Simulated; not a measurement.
**Preparing TiAl2O5 (Cmcm) as a host crystal**

Aim: the runs on the perfect crystal TiAl2O5 (Cmcm) that a defect calculation needs first.

Main program and level: unnamed code; plane-wave PAW DFT, LDA; single point of the host's primitive cell on a dense mesh, in the first sound run; inputs show where later runs differ.

## 1. The starting structure

It takes space group Cmcm (No. 63, orthorhombic). Conventional cell: a = 3.574 Å, b = 9.270 Å, c = 9.542 Å, α = 90.00°, β = 90.00°, γ = 90.00°. Nearest to Ti lie 6 O at 1.82 to 2.11 Å. Nearest to Al lie 6 O at 1.82 to 2.04 Å. O has 3 Al at 1.84 to 1.98 Å and 1 Ti at 2.11 Å nearest. O has 2 Al at 1.82 to 1.88 Å and 1 Ti at 1.82 Å nearest. O has 2 Ti at 1.93 Å and 2 Al at 2.04 Å nearest. Farther neighbours and most contacts between anions are not listed.

## 2. Primitive cell on a dense mesh

A dense mesh gives the host's converged energy, against which the supercell's sampling is tested.

dense/input.yaml

```yaml
crystal:
  lattice:
    - [1.7869535181, -4.6350072688, 0.0]
    - [1.7869535181, 4.6350072688, 0.0]
    - [0.0, 0.0, 9.5420263533]
  atoms:
    - { symbol: Ti, position: [0.3136406477, 0.6863593523, 0.25] }
    - { symbol: Ti, position: [0.6863593523, 0.3136406477, 0.75] }
    - { symbol: Al, position: [0.3595497833, 0.6404502167, 0.9435507099] }
    - { symbol: Al, position: [0.6404502167, 0.3595497833, 0.0564492901] }
    - { symbol: Al, position: [0.3595497833, 0.6404502167, 0.5564492901] }
    - { symbol: Al, position: [0.6404502167, 0.3595497833, 0.4435507099] }
    - { symbol: O, position: [0.1873630507, 0.8126369493, 0.0664479442] }
    - { symbol: O, position: [0.8126369493, 0.1873630507, 0.9335520558] }
    - { symbol: O, position: [0.8126369493, 0.1873630507, 0.5664479442] }
    - { symbol: O, position: [0.1873630507, 0.8126369493, 0.4335520558] }
    - { symbol: O, position: [0.4550208185, 0.5449791815, 0.1176761701] }
    - { symbol: O, position: [0.5449791815, 0.4550208185, 0.8823238299] }
    - { symbol: O, position: [0.7342883149, 0.2657116851, 0.25] }
    - { symbol: O, position: [0.2657116851, 0.7342883149, 0.75] }
    - { symbol: O, position: [0.4550208185, 0.5449791815, 0.3823238299] }
    - { symbol: O, position: [0.5449791815, 0.4550208185, 0.6176761701] }
basis:
  ecutwfc: 420
  xc_grid: 2
hamiltonian:
  xc: lda
kpoints:
  mp_grid: { grid: [8, 8, 3] }
scf:
  occupations: { method: fermi_dirac, width: 0.01 }
  max_iter: 80
```

On the command line:

```bash
> dft run input.yaml --threads 4 --pin off --max-ram 7536MiB --backend cpu --events-out ev --progress --plain --runs-dir out
```

Numbers of over 12 decimals in the logs are rounded to 6 here.

The program printed:

```text
Engine: dft, x86_64-unknown-linux-gnu
Pseudopotentials: kind: paw
Pseudopotential: Ti, paw, valence charge 12, recommended cutoff 420 eV (normal), Ti.paw
Pseudopotential: Al, paw, valence charge 3, recommended cutoff 420 eV (normal), Al.paw
Pseudopotential: O, paw, valence charge 6, recommended cutoff 420 eV (normal), O.paw
Functional definition: SPW92
  exchange = slater_x
  correlation = pw_c
Crystal: 16 atoms, lattice volume = 158.064 Å³
Basis set: ecut = 420 eV, 3057 PW (Γ), exchange–correlation on 72×72×128 points (8 copies of the dense FFT grid, shifted against one another)
Bands: 64, of which v1, the nominal top of the filled ones, is band 48 counted from 1 (47 counted from 0)
Symmetry: 8 space group operations
Space group: Cmcm (ITA 63), of the structure as read, at distance tolerance 5.4e-5 Å
k-points: 42 of 192
Non-local potential: Ti, projectors of the file, l = 0: 3, l = 1: 2, l = 2: 3, l = 3: 1
Non-local potential: Al, projectors of the file, l = 0: 2, l = 1: 2, l = 2: 1
Non-local potential: O, projectors of the file, l = 0: 2, l = 1: 2, l = 2: 1
PAW form: soft (Blöchl's): semilocal exchange-correlation on the pseudo side does not see the compensation charge
PAW frozen core: Ti, regenerated for the run's functional, and the local potential with it (the file was generated under x = pbe(κ = 0.804, μ = 0.219515), c = pbe(β = 0.066725))
PAW frozen core: Al, regenerated for the run's functional, and the local potential with it (the file was generated under x = pbe(κ = 0.804, μ = 0.219515), c = pbe(β = 0.066725))
PAW frozen core: O, regenerated for the run's functional, and the local potential with it (the file was generated under x = pbe(κ = 0.804, μ = 0.219515), c = pbe(β = 0.066725))
PAW one-centre angular grid: Ti, 590 points (default); XC on 64 Gauss nodes
PAW one-centre angular grid: Al, 110 points (default); XC on 64 Gauss nodes
PAW one-centre angular grid: O, 110 points (default); XC on 64 Gauss nodes
Initial density: superposition of atomic densities (neutral atoms: chi_scale 0, normalization atom), corrected by the library's trained network
Initial wavefunctions: pseudopotential atomic-orbital guess
Functional: x = slater, c = lda
SCF iter   1: F=—  HF=-12529.956168 eV  |F-HF|=—  |Δ(HF+E_count)|=         —  Δρ=1.86e-2  dr2=4.97e-1  ethr=1.77e-3  ⟨swp⟩=6.5  Hψ=11558  notcnv=0  defer=36
preconditioner: auto → Resta (q_TF=auto, 2.511 Å⁻¹)  ε∞=5.3  [insulator: Δε(μ)=2.769 eV  Ē_g=12.809 eV  σ=0.010 eV  W_gap=1.00  n_scr=40 (ndim 8)  ℏωp=26.4 eV  f_vac=0.051  D(μ)=0.00/eV (n_scr^D=0)  ε∞_Penn≈5.3]
SCF iter   2: F=—  HF=-12529.857231 eV  |F-HF|=—  |Δ(HF+E_count)|=   9.89e-2  Δρ=8.37e-3  dr2=1.00e-1  ethr=5.18e-4  ⟨swp⟩=2.0  Hψ=4491  notcnv=0  defer=456
SCF iter   3: F=—  HF=-12529.838839 eV  |F-HF|=—  |Δ(HF+E_count)|=   1.84e-2  Δρ=3.01e-3  dr2=1.04e-2  ethr=1.04e-4  ⟨swp⟩=2.5  Hψ=3628  notcnv=0  defer=78
automatic band count: iteration 3 solves 55 bands in place of 64: the levels show a gap, and the empty bands left out lie too high to hold charge; the band table lists the bands solved (type scf.n_extra_bands for more)
SCF iter   4: F=—  HF=-12529.836194 eV  |F-HF|=—  |Δ(HF+E_count)|=   2.65e-3  Δρ=1.05e-3  dr2=1.30e-3  ethr=1.08e-5  ⟨swp⟩=2.0  Hψ=3692  notcnv=0  defer=78
SCF iter   5: F=—  HF=-12529.835875 eV  |F-HF|=—  |Δ(HF+E_count)|=   3.19e-4  Δρ=3.54e-4  dr2=1.55e-4  ethr=1.35e-6  ⟨swp⟩=2.1  Hψ=3676  notcnv=0  defer=78
SCF iter   6: F=—  HF=-12529.836035 eV  |F-HF|=—  |Δ(HF+E_count)|=   1.60e-4  Δρ=9.20e-5  dr2=1.05e-5  ethr=1.62e-7  ⟨swp⟩=2.1  Hψ=3611  notcnv=0  defer=78
SCF iter   7: F=—  HF=-12529.836036 eV  |F-HF|=—  |Δ(HF+E_count)|=   1.21e-6  Δρ=3.71e-5  dr2=1.88e-6  ethr=1.10e-8  ⟨swp⟩=2.1  Hψ=3459  notcnv=0  defer=78
SCF iter   8: F=—  HF=-12529.836036 eV  |F-HF|=—  |Δ(HF+E_count)|=   2.80e-7  Δρ=1.22e-5  dr2=2.54e-7  ethr=1.95e-9  ⟨swp⟩=2.0  Hψ=3838  notcnv=0  defer=78
SCF iter   9: F=-12529.836036 eV  HF=-12529.836036 eV  |F-HF|=2.42e-8  |Δ(HF+E_count)|=   4.98e-9  Δρ=4.66e-6  dr2=4.39e-8  ethr=1.65e-10  ⟨swp⟩=2.7  Hψ=4561  notcnv=0
SCF 1 converged in 9 iterations: F = -12529.836036 eV  dr2 = 4.39e-8
  greatest PAW one-centre occupation: 0.999 electrons in one spin orbital (limit 2), on the Ti atom at site 1 (counted from 0), in its partial waves of l = 0
SCF converged after 9 iterations
Free energy (F): -12529.836036 eV
Harris-Foulkes:  -12529.836036 eV  (|F-HF|=2.42e-8)
Internal energy: -12529.836036 eV  (E = F + TS)
E sigma→0 (E₀):  -12529.836036 eV
Fermi energy:    8.455820 eV
--- Per-component energies (eV) ---
  E_band       = -452.054130
  E_kinetic    = 2425.909316
  E_local      = -6095.646311  (includes V_loc(G=0)·N_el)
  E_nonlocal   = 552.280098
  E_hartree    = 2351.589740
  E_xc         = -1089.951774
  E_vxc        = -1311.544482  (∫ρ·V_xc dr)
  E_paw        = -5243.403407  (= ΣΔE_a)
  E_vpaw       = -726.267418  (= ΣTr[D̂ρ^β])
  E_aug_tail   = 0.025561  (compensation charges beyond the density's cutoff)
  E_ewald      = -5432.483241
  E_core_change = 1.843982  (= ΣΔE_core)
  E_smearing   = -0.000000  (= −TS)
  E_closure    = -0.000000  (closes the sum)
  Σ components = -12529.836036   (vs F -12529.836036, Δ=0.00e0)
```

Elapsed: 3.4 s, on 4 threads of Intel Xeon Platinum 8488C (Sapphire Rapids), shared host; peak memory 0.76 GiB; 13 s of CPU time.

## 3. Self-consistent run

This step: plane-wave PAW DFT, LDA; single point of the defect-free supercell, a test of its k-points.

System of this step: TiAl2O5 (Cmcm). The cell holds 128 atoms: 16 Ti, 32 Al and 80 O. Cell: a = 14.296 Å, b = 9.935 Å, c = 9.542 Å, α = 90.0°, β = 90.0°, γ = 111.1°.

pristine.sampling/input.yaml

```yaml
crystal:
  lattice:
    - [-14.2956281446, 0.0, 0.0]
    - [3.5739070362, -9.2700145377, 0.0]
    - [0.0, 0.0, 9.5420263533]
  atoms:
    - { symbol: Ti, position: [0.0784101619, 0.3136406477, 0.25] }
    - { symbol: Ti, position: [0.1715898381, 0.1863593523, 0.75] }
    - { symbol: Al, position: [0.0898874458, 0.3595497834, 0.9435507099] }
    - { symbol: Al, position: [0.1601125542, 0.1404502166, 0.0564492901] }
    - { symbol: Al, position: [0.0898874458, 0.3595497834, 0.5564492901] }
    - { symbol: Al, position: [0.1601125542, 0.1404502166, 0.4435507099] }
    - { symbol: O, position: [0.0468407627, 0.1873630506, 0.0664479442] }
    - { symbol: O, position: [0.2031592373, 0.3126369494, 0.9335520558] }
    - { symbol: O, position: [0.2031592373, 0.3126369494, 0.5664479442] }
    - { symbol: O, position: [0.0468407627, 0.1873630506, 0.4335520558] }
    - { symbol: O, position: [0.1137552046, 0.4550208186, 0.1176761701] }
    - { symbol: O, position: [0.1362447954, 0.0449791814, 0.8823238299] }
    - { symbol: O, position: [0.1835720787, 0.234288315, 0.25] }
    - { symbol: O, position: [0.0664279213, 0.265711685, 0.75] }
    - { symbol: O, position: [0.1137552046, 0.4550208186, 0.3823238299] }
    - { symbol: O, position: [0.1362447954, 0.0449791814, 0.6176761701] }
    - { symbol: Ti, position: [0.0784101619, 0.8136406477, 0.25] }
    - { symbol: Ti, position: [0.1715898381, 0.6863593523, 0.75] }
    - { symbol: Al, position: [0.0898874458, 0.8595497834, 0.9435507099] }
    - { symbol: Al, position: [0.1601125542, 0.6404502166, 0.0564492901] }
    - { symbol: Al, position: [0.0898874458, 0.8595497834, 0.5564492901] }
    - { symbol: Al, position: [0.1601125542, 0.6404502166, 0.4435507099] }
    - { symbol: O, position: [0.0468407627, 0.6873630506, 0.0664479442] }
    - { symbol: O, position: [0.2031592373, 0.8126369494, 0.9335520558] }
    - { symbol: O, position: [0.2031592373, 0.8126369494, 0.5664479442] }
    - { symbol: O, position: [0.0468407627, 0.6873630506, 0.4335520558] }
    - { symbol: O, position: [0.1137552046, 0.9550208186, 0.1176761701] }
    - { symbol: O, position: [0.1362447954, 0.5449791814, 0.8823238299] }
    - { symbol: O, position: [0.1835720787, 0.734288315, 0.25] }
    - { symbol: O, position: [0.0664279213, 0.765711685, 0.75] }
[... 92 atom lines left out ...]
    - { symbol: O, position: [0.8637552046, 0.9550208186, 0.1176761701] }
    - { symbol: O, position: [0.8862447954, 0.5449791814, 0.8823238299] }
    - { symbol: O, position: [0.9335720787, 0.734288315, 0.25] }
    - { symbol: O, position: [0.8164279213, 0.765711685, 0.75] }
    - { symbol: O, position: [0.8637552046, 0.9550208186, 0.3823238299] }
    - { symbol: O, position: [0.8862447954, 0.5449791814, 0.6176761701] }
basis:
  ecutwfc: 420
  xc_grid: 2
hamiltonian:
  xc: lda
kpoints:
  mp_grid: { grid: [1, 1, 1] }
scf:
  occupations: { method: fermi_dirac, width: 0.01 }
  max_iter: 80
```

The program printed:

```text
[...]
Crystal: 128 atoms, lattice volume = 1264.516 Å³
Basis set: ecut = 420 eV, 24705 PW (Γ), exchange–correlation on 192×144×128 points (8 copies of the dense FFT grid, shifted against one another)
Bands: 512, of which v1, the nominal top of the filled ones, is band 384 counted from 1 (383 counted from 0)
Symmetry: 32 space group operations
[...]
k-points: 1
[...]
SCF iter   1: F=—  HF=-100239.566521 eV  |F-HF|=—  |Δ(HF+E_count)|=         —  Δρ=1.85e-2  dr2=3.92e0  ethr=1.77e-3  ⟨swp⟩=6.0  Hψ=2154  notcnv=0  defer=16
[...]
SCF iter   9: F=-100238.614338 eV  HF=-100238.614338 eV  |F-HF|=2.03e-8  |Δ(HF+E_count)|=   1.04e-8  Δρ=2.97e-6  dr2=1.75e-7  ethr=1.30e-10  ⟨swp⟩=2.0  Hψ=833  notcnv=0
SCF 1 converged in 9 iterations: F = -100238.614338 eV  dr2 = 1.75e-7
[...]
SCF converged after 9 iterations
Free energy (F): -100238.614338 eV
[...]
Internal energy: -100238.614338 eV  (E = F + TS)
E sigma→0 (E₀):  -100238.614338 eV
Fermi energy:    8.456831 eV
[...]
```

Elapsed: 8.5 s, on 4 threads; peak memory 1.9 GiB; 31 s of CPU time.

Numbers from this step:

| Quantity | Value |
| --- | --- |
| energy over dense mesh | 5.78e-4 eV/atom |

(Continued in part 2 of 3.)

[Logs are printed without paths, hosts, clocks, repeated set-up lines and the standing remarks that a program may print on its own settings, such as how far it seeks lower states.]

[Hosts, paths, dates, database ids (printed as entryN), source tags and the programs' standing remarks are cut or masked in the printed files.]

[Runs of the host that timed out are not shown.]

[For some hosts the program warned that the k-mesh of the response run may be too coarse for force constants and the static dielectric constant; such warnings are not always shown.]
